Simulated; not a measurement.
# The substitutional impurity Y_Sr in SrO (Fm-3m) at charge 0

Aim: the structure, spin and electronic states of Y_Sr in SrO (Fm-3m) with charge 0. The model is a cell of 54 host atoms with 1 Sr taken out and 1 Y put in.

Program: an electronic-structure code. Level of theory: plane-wave PAW DFT, r2SCAN; relaxation and single points of a defect supercell. Results are calculated unless marked as measured.

### 1. The structure

The cell holds 54 atoms: 26 Sr, 27 O and 1 Y. Cell: a = 10.947 Å, b = 10.947 Å, c = 10.947 Å, α = 60.0°, β = 60.0°, γ = 60.0°. It derives from SrO (space group Fm-3m). Nearest the centre at fractional (0.500, 0.500, 0.500): Y27 at 0.00 Å, O30 at 2.58 Å, O34 at 2.58 Å, O46 at 2.58 Å, O36 at 2.58 Å, O52 at 2.58 Å, O48 at 2.58 Å, Sr45 at 3.65 Å.

Screening for the image-charge correction: ε∞ = 3.86, ε0 = 21.43, computed on the host (DFPT, PBEsol, on the r2SCAN cell), and a cell off the functional's own equilibrium shifts the ionic part.

The cell's shortest repeat is 10.9 Å.

Spin is on, and the cell's moment is fixed at 1 μB.

### 2. Geometry, r2SCAN

Random displacements of about 0.05 Å break the site symmetry at the start, so that the relaxation can reach a distorted minimum if there is one. Forces are taken at one point at (¼, ¼, ¼). The electron count is odd, so at least one spin is unpaired; this run locks the moment at 1 μB.

Contents of q0_M1.relax/input.yaml:

```yaml
crystal:
  lattice:
    - [0.0, 7.74040792, 7.74040792]
    - [7.74040792, 0.0, 7.74040792]
    - [7.74040792, 7.74040792, 0.0]
  atoms:
    - { symbol: Sr, position: [0.16666667, 0.16666667, 0.16666667] }
    - { symbol: O, position: [0.0, 0.0, 0.0] }
    - { symbol: Sr, position: [0.16666667, 0.16666667, 0.5] }
    - { symbol: O, position: [0.0, 0.0, 0.33333333] }
    - { symbol: Sr, position: [0.16666667, 0.16666667, 0.83333333] }
    - { symbol: O, position: [0.0, 0.0, 0.66666667] }
    - { symbol: Sr, position: [0.16666667, 0.5, 0.16666667] }
    - { symbol: O, position: [0.0, 0.33333333, 0.0] }
    - { symbol: Sr, position: [0.16666667, 0.5, 0.5] }
    - { symbol: O, position: [0.0, 0.33333333, 0.33333333] }
    - { symbol: Sr, position: [0.16666667, 0.5, 0.83333333] }
    - { symbol: O, position: [0.0, 0.33333333, 0.66666667] }
    - { symbol: Sr, position: [0.16666667, 0.83333333, 0.16666667] }
    - { symbol: O, position: [0.0, 0.66666667, 0.0] }
    - { symbol: Sr, position: [0.16666667, 0.83333333, 0.5] }
    - { symbol: O, position: [0.0, 0.66666667, 0.33333333] }
    - { symbol: Sr, position: [0.16666667, 0.83333333, 0.83333333] }
    - { symbol: O, position: [0.0, 0.66666667, 0.66666667] }
    - { symbol: Sr, position: [0.5, 0.16666667, 0.16666667] }
    - { symbol: O, position: [0.33333333, 0.0, 0.0] }
    - { symbol: Sr, position: [0.5, 0.16666667, 0.5] }
    - { symbol: O, position: [0.33333333, 0.0, 0.33333333] }
    - { symbol: Sr, position: [0.5, 0.16666667, 0.83333333] }
    - { symbol: O, position: [0.33333333, 0.0, 0.66666667] }
    - { symbol: Sr, position: [0.5, 0.5, 0.16666667] }
    - { symbol: O, position: [0.33333333, 0.33333333, 0.0] }
    - { symbol: "Y", position: [0.5, 0.5, 0.5] }
    - { symbol: O, position: [0.33333333, 0.33333333, 0.33333333] }
    - { symbol: Sr, position: [0.5, 0.5, 0.83333333] }
    - { symbol: O, position: [0.33333333, 0.33333333, 0.66666667] }
    - { symbol: Sr, position: [0.5, 0.83333333, 0.16666667] }
    - { symbol: O, position: [0.33333333, 0.66666667, 0.0] }
    - { symbol: Sr, position: [0.5, 0.83333333, 0.5] }
    - { symbol: O, position: [0.33333333, 0.66666667, 0.33333333] }
    - { symbol: Sr, position: [0.5, 0.83333333, 0.83333333] }
    - { symbol: O, position: [0.33333333, 0.66666667, 0.66666667] }
    - { symbol: Sr, position: [0.83333333, 0.16666667, 0.16666667] }
    - { symbol: O, position: [0.66666667, 0.0, 0.0] }
    - { symbol: Sr, position: [0.83333333, 0.16666667, 0.5] }
    - { symbol: O, position: [0.66666667, 0.0, 0.33333333] }
    - { symbol: Sr, position: [0.83333333, 0.16666667, 0.83333333] }
    - { symbol: O, position: [0.66666667, 0.0, 0.66666667] }
    - { symbol: Sr, position: [0.83333333, 0.5, 0.16666667] }
    - { symbol: O, position: [0.66666667, 0.33333333, 0.0] }
    - { symbol: Sr, position: [0.83333333, 0.5, 0.5] }
    - { symbol: O, position: [0.66666667, 0.33333333, 0.33333333] }
    - { symbol: Sr, position: [0.83333333, 0.5, 0.83333333] }
    - { symbol: O, position: [0.66666667, 0.33333333, 0.66666667] }
    - { symbol: Sr, position: [0.83333333, 0.83333333, 0.16666667] }
    - { symbol: O, position: [0.66666667, 0.66666667, 0.0] }
    - { symbol: Sr, position: [0.83333333, 0.83333333, 0.5] }
    - { symbol: O, position: [0.66666667, 0.66666667, 0.33333333] }
    - { symbol: Sr, position: [0.83333333, 0.83333333, 0.83333333] }
    - { symbol: O, position: [0.66666667, 0.66666667, 0.66666667] }
  host:
    repeats: [3, 3, 3]
    atoms:
      - { symbol: Sr, position: [0.5, 0.5, 0.5] }
      - { symbol: O, position: [0.0, 0.0, 0.0] }
basis:
  ecutwfc: 500
  xc_grid: 2
hamiltonian:
  xc: r2scan
  pseudopotentials: { kind: paw, paw: { folder: soft_1 } }
kpoints:
  mp_grid: { grid: [1, 1, 1], shift: [0.25, 0.25, 0.25] }
magnetization:
  spin_polarized: true
  initial_magnetization: 1
  spin_locking: { lock_magnetization: hard }
scf:
  occupations: { method: fixed }
  max_iter: 100
output:
  forces: true
  charged_corrections:
    epsilon: 3.86
    static_epsilon: 21.43
    defect_position: [0.5, 0.5, 0.5]
relax:
  f_tol: 0.02
  max_steps: 80
  random_displacement: { amplitude: 0.05, seed: 5045 }
checkpoint:
  write: "../q0_M1.relax.run"
  compress: false
  write_wavefunctions: true
  write_every: 100000
```

On the command line:

```
$ dft run input.yaml --threads 4 --pin off --max-ram 15073MiB --backend cpu --events-out ev --progress --plain --runs-dir out
```

Numbers of over 12 decimals in the logs are rounded to 6 here.

Log:

```text
[... repeated set-up lines and file paths are left out, and long positions are rounded to six places ...]
Warning: This run holds its total moment fixed (magnetization.spin_locking.lock_magnetization: hard) and mixes its density by anderson or broyden (scf.mixing.algorithm, typed or taken by auto). [...]
Engine: dft, x86_64-unknown-linux-gnu
Pseudopotentials: kind: paw
Pseudopotential: Sr, paw, valence charge 10, recommended cutoff 500 eV (meta_gga), soft_1/Sr.paw
Pseudopotential: O, paw, valence charge 6, recommended cutoff 500 eV (meta_gga), soft_1/O.paw
Pseudopotential: Y, paw, valence charge 11, recommended cutoff 500 eV (meta_gga), soft_1/Y.paw
Functional definition: r2SCAN
  parameter k0 = 0.174
  parameter k1 = 0.065
  parameter a1 = 4.9479
  exchange = r2scan_x(k0 = k0, k1 = k1, a1 = a1)
  correlation = r2scan_c
Crystal: 54 atoms, lattice volume = 927.516 Å³
Basis set: ecut = 500 eV, 23505 PW (Γ), exchange–correlation on 160×160×160 points (8 copies of the dense FFT grid, shifted against one another)
Bands: 271, of which v1, the nominal top of the filled ones, is band 217 counted from 1 (216 counted from 0)
Symmetry: 1 space group operations
k-points: 1
Non-local potential: Sr, projectors of the file, l = 0: 3, l = 1: 2, l = 2: 2
Non-local potential: O, projectors of the file, l = 0: 2, l = 1: 2, l = 2: 1
Non-local potential: Y, projectors of the file, l = 0: 3, l = 1: 2, l = 2: 2, l = 3: 1
PAW form: soft (Blöchl's): semilocal exchange-correlation on the pseudo side does not see the compensation charge
PAW frozen core: Sr, regenerated for the run's functional (the file was generated under x = pbe(κ = 0.804, μ = 0.219515), c = pbe(β = 0.066725))
PAW frozen core: O, regenerated for the run's functional (the file was generated under x = pbe(κ = 0.804, μ = 0.219515), c = pbe(β = 0.066725))
PAW frozen core: Y, regenerated for the run's functional (the file was generated under x = pbe(κ = 0.804, μ = 0.219515), c = pbe(β = 0.066725))
PAW one-centre angular grid: Sr, 302 points (default); XC on 160 Gauss nodes
PAW one-centre angular grid: O, 302 points (default); XC on 160 Gauss nodes
PAW one-centre angular grid: Y, 590 points (default); XC on 160 Gauss nodes
Initial density: superposition of atomic densities (chi_scale 0.1, normalization cell, long waves kept (reshape's long-wave potential 0.05 eV rms))
Starting moments: Σ|m| = 1 μB on 54 of 54 sites
Initial wavefunctions: pseudopotential atomic-orbital guess
Functional: x = r2scan, c = r2scan; τ floored in thin density (d = 2e-4 eV/Å³)
SCF iter   1: F=—  HF=-111734.839933 eV  |F-HF|=—  |Δ(HF+E_count)|=         —  Δρ=3.76e-2 (↑3.76e-2 ↓3.69e-2)  dr2=4.25e1  dr2_τ=4.62e-1  dr2_m=8.98e-3  M=1.000 μB ∫|m|=1.008 μB  β_m=1.20  ethr=3.10e-3  ⟨swp⟩=15.0  Hψ=2616  notcnv=0  defer=104
preconditioner: auto → Resta (q_TF=auto, 2.403 Å⁻¹)  ε∞=3.2  [insulator: Δε(μ)=0.030 eV  Ē_g=15.771 eV  n_scr=228 (ndim 8)  ℏωp=23.5 eV  f_vac=0.000  ε∞_Penn≈3.2]
spin=Collinear: Resta preconditioning applied to the charge; magnetization (m = ρ↑ − ρ↓) channel mixes plain (no charge-response kernel on spin).
SCF iter   2: F=—  HF=-111732.100769 eV  |F-HF|=—  |Δ(HF+E_count)|=    2.74e0  Δρ=1.60e-2 (↑1.60e-2 ↓1.59e-2)  dr2=1.03e1  dr2_τ=1.69e-1  dr2_m=2.44e-3  M=1.000 μB ∫|m|=1.073 μB  β_m=1.20  ethr=3.10e-3  ⟨swp⟩=5.0  Hψ=777  notcnv=0  defer=102  κ⁻¹=1.0e0(r=1)
SCF iter   3: F=—  HF=-111732.476468 eV  |F-HF|=—  |Δ(HF+E_count)|=   3.76e-1  Δρ=1.02e-2 (↑1.02e-2 ↓1.00e-2)  dr2=4.46e0  dr2_τ=3.64e-2  dr2_m=5.55e-3  M=1.000 μB ∫|m|=1.157 μB  β_m=1.20  ethr=2.38e-3  ⟨swp⟩=5.5  Hψ=615  notcnv=0  defer=104  κ⁻¹=4.8e-2(r=2)
SCF iter   4: F=—  HF=-111733.759730 eV  |F-HF|=—  |Δ(HF+E_count)|=    1.28e0  Δρ=4.54e-3 (↑4.45e-3 ↓4.54e-3)  dr2=9.47e-1  dr2_τ=6.22e-3  dr2_m=1.14e-3  M=1.000 μB ∫|m|=1.158 μB  β_m=1.20  ethr=1.03e-3  ⟨swp⟩=5.0  Hψ=947  notcnv=0  defer=105  κ⁻¹=8.3e-3(r=3)
SCF iter   5: F=—  HF=-111733.876278 eV  |F-HF|=—  |Δ(HF+E_count)|=   1.17e-1  Δρ=2.34e-3 (↑2.15e-3 ↓2.34e-3)  dr2=1.59e-1  dr2_τ=2.81e-3  dr2_m=2.46e-3  M=1.000 μB ∫|m|=1.107 μB  β_m=1.20  ethr=2.19e-4  ⟨swp⟩=5.5  Hψ=944  notcnv=0  defer=105  κ⁻¹=4.4e-3(r=4)
SCF iter   6: F=—  HF=-111733.926706 eV  |F-HF|=—  |Δ(HF+E_count)|=   5.04e-2  Δρ=1.15e-3 (↑1.15e-3 ↓1.08e-3)  dr2=3.53e-2  dr2_τ=5.64e-4  dr2_m=3.01e-4  M=1.000 μB ∫|m|=1.120 μB  β_m=1.20  ethr=3.68e-5  ⟨swp⟩=6.5  Hψ=905  notcnv=0  defer=105  κ⁻¹=3.0e-4(r=5)
SCF iter   7: F=—  HF=-111733.932073 eV  |F-HF|=—  |Δ(HF+E_count)|=   5.37e-3  Δρ=6.48e-4 (↑6.48e-4 ↓6.40e-4)  dr2=1.05e-2  dr2_τ=2.10e-4  dr2_m=1.45e-4  M=1.000 μB ∫|m|=1.122 μB  β_m=1.20  ethr=8.15e-6  ⟨swp⟩=7.0  Hψ=970  notcnv=0  defer=105  κ⁻¹=1.5e-4(r=6)
SCF iter   8: F=—  HF=-111733.937180 eV  |F-HF|=—  |Δ(HF+E_count)|=   5.11e-3  Δρ=2.45e-4 (↑2.45e-4 ↓1.81e-4)  dr2=2.05e-3  dr2_τ=3.71e-5  dr2_m=1.04e-4  M=1.000 μB ∫|m|=1.119 μB  β_m=1.20  ethr=2.42e-6  ⟨swp⟩=4.0  Hψ=894  notcnv=0  defer=105  κ⁻¹=3.8e-5(r=7)
SCF iter   9: F=—  HF=-111733.939078 eV  |F-HF|=—  |Δ(HF+E_count)|=   1.90e-3  Δρ=1.24e-4 (↑1.24e-4 ↓1.14e-4)  dr2=3.77e-4  dr2_τ=5.96e-6  dr2_m=3.66e-6  M=1.000 μB ∫|m|=1.117 μB  β_m=1.20  ethr=4.73e-7  ⟨swp⟩=4.0  Hψ=989  notcnv=0  defer=105  κ⁻¹=5.7e-6(r=8)
SCF iter  10: F=—  HF=-111733.939180 eV  |F-HF|=—  |Δ(HF+E_count)|=   1.02e-4  Δρ=8.48e-5 (↑8.48e-5 ↓7.73e-5)  dr2=1.78e-4  dr2_τ=2.25e-6  dr2_m=7.61e-7  M=1.000 μB ∫|m|=1.115 μB  β_m=1.20  ethr=8.70e-8  ⟨swp⟩=3.0  Hψ=826  notcnv=0  defer=105  κ⁻¹=5.6e-6(r=8)
SCF iter  11: F=—  HF=-111733.939256 eV  |F-HF|=—  |Δ(HF+E_count)|=   7.56e-5  Δρ=2.76e-5 (↑2.76e-5 ↓2.32e-5)  dr2=2.53e-5  dr2_τ=2.21e-7  dr2_m=6.41e-7  M=1.000 μB ∫|m|=1.115 μB  β_m=1.20  ethr=4.10e-8  ⟨swp⟩=3.0  Hψ=887  notcnv=0  defer=105  κ⁻¹=2.4e-6(r=8)
SCF iter  12: F=—  HF=-111733.939258 eV  |F-HF|=—  |Δ(HF+E_count)|=   2.70e-6  Δρ=2.26e-5 (↑2.26e-5 ↓1.94e-5)  dr2=1.22e-5  dr2_τ=1.66e-7  dr2_m=1.37e-7  M=1.000 μB ∫|m|=1.115 μB  β_m=1.20  ethr=2.31e-9  ⟨swp⟩=6.0  Hψ=1690  notcnv=0  κ⁻¹=3.1e-6(r=8)
SCF iter  13: F=—  HF=-111733.939263 eV  |F-HF|=—  |Δ(HF+E_count)|=   4.42e-6  Δρ=1.68e-5 (↑1.68e-5 ↓1.41e-5)  dr2=6.21e-6  dr2_τ=9.38e-8  dr2_m=1.13e-7  M=1.000 μB ∫|m|=1.115 μB  β_m=1.20  ethr=2.31e-9  ⟨swp⟩=6.0  Hψ=1503  notcnv=0  κ⁻¹=6.7e-6(r=8)
SCF iter  14: F=-111733.939266 eV  HF=-111733.939266 eV  |F-HF|=3.39e-7  |Δ(HF+E_count)|=   3.06e-6  Δρ=8.26e-6 (↑8.26e-6 ↓7.73e-6)  dr2=1.46e-6  dr2_τ=2.99e-8  dr2_m=3.04e-8  M=1.000 μB ∫|m|=1.115 μB  ethr=1.43e-9  ⟨swp⟩=6.5  Hψ=1632  notcnv=0
SCF 1 converged in 14 iterations: F = -111733.939266 eV  dr2 = 1.46e-6
[...]
SCF iter   3: F=—  HF=-111735.243369 eV  |F-HF|=—  |Δ(HF+E_count)|=   1.59e-4  Δρ=1.78e-4 (↑1.78e-4 ↓1.56e-4)  dr2=1.61e-3  dr2_τ=6.15e-6  dr2_m=1.96e-6  M=1.000 μB ∫|m|=1.161 μB  β_m=1.20  ethr=6.07e-7  ⟨swp⟩=2.0  Hψ=666  notcnv=0  defer=105  κ⁻¹=2.8e-2(r=2)
SCF iter   4: F=—  HF=-111735.243160 eV  |F-HF|=—  |Δ(HF+E_count)|=   2.10e-4  Δρ=8.79e-5 (↑5.34e-5 ↓8.79e-5)  dr2=2.13e-4  dr2_τ=2.17e-6  dr2_m=7.46e-6  M=1.000 μB ∫|m|=1.161 μB  β_m=1.20  ethr=3.72e-7  ⟨swp⟩=2.0  Hψ=885  notcnv=0  defer=104  κ⁻¹=5.3e-3(r=3)
SCF iter   5: F=—  HF=-111735.243245 eV  |F-HF|=—  |Δ(HF+E_count)|=   8.56e-5  Δρ=2.72e-5 (↑2.62e-5 ↓2.72e-5)  dr2=3.04e-5  dr2_τ=2.96e-7  dr2_m=4.10e-7  M=1.000 μB ∫|m|=1.161 μB  β_m=1.20  ethr=4.93e-8  ⟨swp⟩=2.0  Hψ=880  notcnv=0  defer=104  κ⁻¹=9.7e-4(r=4)
SCF iter   6: F=—  HF=-111735.245025 eV  |F-HF|=—  |Δ(HF+E_count)|=   1.78e-3  Δρ=1.47e-5 (↑1.43e-5 ↓1.47e-5)  dr2=8.82e-6  dr2_τ=7.42e-8  dr2_m=1.74e-7  M=1.000 μB ∫|m|=1.161 μB  β_m=1.20  ethr=7.02e-9  ⟨swp⟩=2.0  Hψ=597  notcnv=0  defer=93  κ⁻¹=5.6e-4(r=5)
SCF iter   7: F=—  HF=-111735.245025 eV  |F-HF|=—  |Δ(HF+E_count)|=   9.54e-8  Δρ=7.80e-6 (↑7.80e-6 ↓6.27e-6)  dr2=1.71e-6  dr2_τ=1.62e-8  dr2_m=1.17e-7  M=1.000 μB ∫|m|=1.161 μB  β_m=1.20  ethr=2.04e-9  ⟨swp⟩=2.0  Hψ=760  notcnv=0  defer=93  κ⁻¹=1.9e-4(r=6)
SCF iter   8: F=—  HF=-111735.245025 eV  |F-HF|=—  |Δ(HF+E_count)|=   4.56e-7  Δρ=3.74e-6 (↑3.48e-6 ↓3.74e-6)  dr2=3.00e-7  dr2_τ=5.90e-9  dr2_m=1.02e-8  M=1.000 μB ∫|m|=1.161 μB  β_m=1.20  ethr=3.96e-10  ⟨swp⟩=2.5  Hψ=883  notcnv=0  defer=93  κ⁻¹=2.9e-5(r=7)
SCF iter   9: F=—  HF=-111735.245025 eV  |F-HF|=—  |Δ(HF+E_count)|=   9.28e-9  Δρ=2.59e-6 (↑2.59e-6 ↓2.38e-6)  dr2=1.16e-7  dr2_τ=2.49e-9  dr2_m=3.20e-9  M=1.000 μB ∫|m|=1.161 μB  β_m=1.20  ethr=2.31e-11  ⟨swp⟩=4.5  Hψ=1736  notcnv=0  κ⁻¹=5.7e-6(r=8)
SCF iter  10: F=-111735.245025 eV  HF=-111735.245025 eV  |F-HF|=1.48e-9  |Δ(HF+E_count)|=   2.80e-8  Δρ=8.55e-7 (↑7.96e-7 ↓8.55e-7)  dr2=1.23e-8  dr2_τ=3.73e-10  dr2_m=3.23e-10  M=1.000 μB ∫|m|=1.161 μB  ethr=2.31e-11  ⟨swp⟩=4.0  Hψ=1463  notcnv=0
SCF 12 converged in 10 iterations: F = -111735.245025 eV  dr2 = 1.23e-8
relax step  12: F+E_penalty+E_count = -111735.24502546 eV  Δ(F+E_penalty+E_count) = +3.929e-4 eV  max|allowed force component| = 1.977e-2 eV/Å  Δτ_max = 0.0072 Å  (10 SCF iters, accepted)
NSCF: frozen V_eff on 1 k-points
the band table was solved once a step of the walk had ended and its energy, with any forces and stress, was formed, with the checks that follow a solve (2856 applications of the Hamiltonian). They found nothing against the state; [...]
iter 1 solved again at ethr=2.87e-12 eV; its pass at ethr=3.10e-3 eV (dr2=1.24e-8 eV) is discarded
SCF iter   1: F=—  HF=-111735.245025 eV  |F-HF|=—  |Δ(HF+E_count)|=         —  Δρ=8.53e-7 (↑7.94e-7 ↓8.53e-7)  dr2=1.23e-8  dr2_τ=3.70e-10  dr2_m=3.20e-10  M=1.000 μB ∫|m|=1.161 μB  β_m=1.20  ethr=2.87e-12  ⟨swp⟩=2.0  Hψ=1813  notcnv=0
SCF iter   2: F=-111735.245025 eV  HF=-111735.245025 eV  |F-HF|=4.42e-9  |Δ(HF+E_count)|=   1.60e-9  Δρ=6.03e-7 (↑6.03e-7 ↓5.90e-7)  dr2=7.36e-9  dr2_τ=1.76e-10  dr2_m=3.30e-11  M=1.000 μB ∫|m|=1.161 μB  ethr=2.84e-12  ⟨swp⟩=2.5  Hψ=984  notcnv=0
SCF 13 converged in 2 iterations: F = -111735.245025 eV  dr2 = 7.36e-9
NSCF: frozen V_eff on 1 k-points
the band table was solved once a step of the walk had ended and its energy, with any forces and stress, was formed, with the checks that follow a solve (1916 applications of the Hamiltonian). They found nothing against the state; [...]
SCF converged after 2 iterations
Stability not checked: this state was not tested for a lower state beside it, because the mixer in use, unlike msr1, does not test its closes by its own steps (another_mixer; see scf.mixing.algorithm and scf.lower_state_search)
Magnetization: 1.0000 μB (217.0000 up, 216.0000 down)
Absolute magnetization: 1.1544 μB (∫|ρ↑−ρ↓|, with the PAW one-centre terms)
Spin contamination: 0.0004 ħ² per cell (⟨S²⟩ above its minimum at these occupations)
Per-site moments (μB) at R_I (Å): [(0.00733234, 1.063102), (-0.00166614, 1.060900), (0.00801472, 1.062164), [... 51 left out ...]
Free energy (F): -111735.245025 eV
Harris-Foulkes:  -111735.245025 eV  (|F-HF|=4.42e-9)
Internal energy: -111735.245025 eV  (E = F + TS)
E sigma→0 (E₀):  -111735.245025 eV
Fermi energy:    11.679037 (↑ 11.679037, ↓ 7.467230) eV
--- Per-component energies (eV) ---
  E_band       = -1960.355807
  E_kinetic    = 11028.308247
  E_local      = -23978.181491  (includes V_loc(G=0)·N_el)
  E_nonlocal   = 7462.979700
  E_hartree    = 6482.654203
  E_xc         = -6435.657625
  E_vxc        = -7504.356342  (∫ρ·V_xc dr)
  E_paw        = -77778.017206  (= ΣΔE_a)
  E_vpaw       = -2364.805045  (= ΣTr[D̂ρ^β])
  E_aug_tail   = 0.007319  (compensation charges beyond the density's cutoff)
  E_vtau       = 430.383358  (kinetic-family band-sum trace: ∫τ·v_τ [+ j·A + Jᵃ·Aᵃ] dr)
  E_ewald      = -28512.524868
  E_core_change = -4.813304  (= ΣΔE_core)
  E_smearing   = -0.000000  (= −TS)
  E_closure    = -0.000000  (closes the sum)
  Σ components = -111735.245025   (vs F -111735.245025, Δ=0.00e0)
--- Forces (eV/Å), atoms counted from 1 ---
  atom   1  Sr     0.00226125    -0.00154165     0.00010418
  atom   2  O     -0.00169479     0.00241908     0.00721326
  [... 6 atoms left out ...]
  atom   9  Sr    -0.00406343     0.01478283    -0.01494112
  [... 1 atom left out ...]
  atom  11  Sr    -0.00361421     0.00983177     0.00285010
  [... 3 atoms left out ...]
  atom  15  Sr     0.00390202    -0.00296129    -0.00241246
  [... 11 atoms left out ...]
  atom  27  Y     -0.00057707     0.00176551    -0.00208567
  [... 2 atoms left out ...]
  atom  30  O     -0.01046747     0.00400957    -0.00654454
  [... 3 atoms left out ...]
  atom  34  O      0.01396196     0.00063522    -0.01054839
  [... 1 atom left out ...]
  atom  36  O      0.00056348    -0.01132034     0.01286996
  [... 9 atoms left out ...]
  atom  46  O      0.00949963    -0.00405525     0.00360719
  [... 1 atom left out ...]
  atom  48  O      0.00496433    -0.00167690    -0.00641683
  [... 3 atoms left out ...]
  atom  52  O     -0.00303719     0.00952432     0.01583708
  [... 2 atoms left out ...]
  max |Σ_I F_I| component: 1.15e-3 eV/Å
--- Band table (eV) ---
  k-point 0 ↑: bands = ["-33.6267", "-25.9234", "-25.8764", "-25.8736", [... 263 left out ...] "15.4213", "15.4580", "15.5477", "15.8190"]
  k-point 0 ↓: bands = ["-33.6044", "-25.9103", "-25.8634", "-25.8606", [... 263 left out ...] "15.4512", "15.4846", "15.5745", "15.8460"]
--- Relaxed structure (12 steps of the walk, 10 accepted, 0 SCFs on fresh bases) ---
  F+E_penalty+E_count = -111735.24502546 eV   max|allowed force component| = 1.977e-2 eV/Å
  atoms:
    - { symbol: Sr, position: [0.167242, 0.167291, 0.166197] }
    - { symbol: O, position: [0.000213, 0.000328, -0.000574] }
    [... 6 atoms left out ...]
    - { symbol: Sr, position: [0.166926, 0.501600, 0.498737] }
    [... 1 atom left out ...]
    - { symbol: Sr, position: [0.167251, 0.500516, 0.832271] }
    [... 3 atoms left out ...]
    - { symbol: Sr, position: [0.167300, 0.833505, 0.499293] }
    [... 11 atoms left out ...]
    - { symbol: Y, position: [0.500348, 0.500461, 0.499303] }
    [... 2 atoms left out ...]
    - { symbol: O, position: [0.346764, 0.347835, 0.652309] }
    [... 3 atoms left out ...]
    - { symbol: O, position: [0.347825, 0.653277, 0.345596] }
    [... 1 atom left out ...]
    - { symbol: O, position: [0.347374, 0.652886, 0.653062] }
    [... 9 atoms left out ...]
    - { symbol: O, position: [0.653450, 0.346735, 0.346412] }
    [... 1 atom left out ...]
    - { symbol: O, position: [0.653873, 0.347505, 0.652017] }
    [... 3 atoms left out ...]
    - { symbol: O, position: [0.652766, 0.653739, 0.346536] }
    [... 2 atoms left out ...]
```

Wall time 9.1 min (4 threads of Intel Xeon Platinum 8375C at 2.90GHz (Ice Lake), shared host); peak memory 3.9 GiB.

(Part 1 of 2 ends here.)

[Logs are printed without paths, hosts, clocks, repeated set-up lines and the standing remarks that a program may print on its own settings, such as how far it seeks lower states.]

[Hosts, paths, dates, database ids (printed as entryN), source tags and the programs' standing remarks are cut or masked in the printed files.]

[A defect's name tells the site on which it was built; relaxed atoms can leave that site.]

[For some hosts the program warned that the k-mesh of the response run may be too coarse for force constants and the static dielectric constant; such warnings are not shown here.]
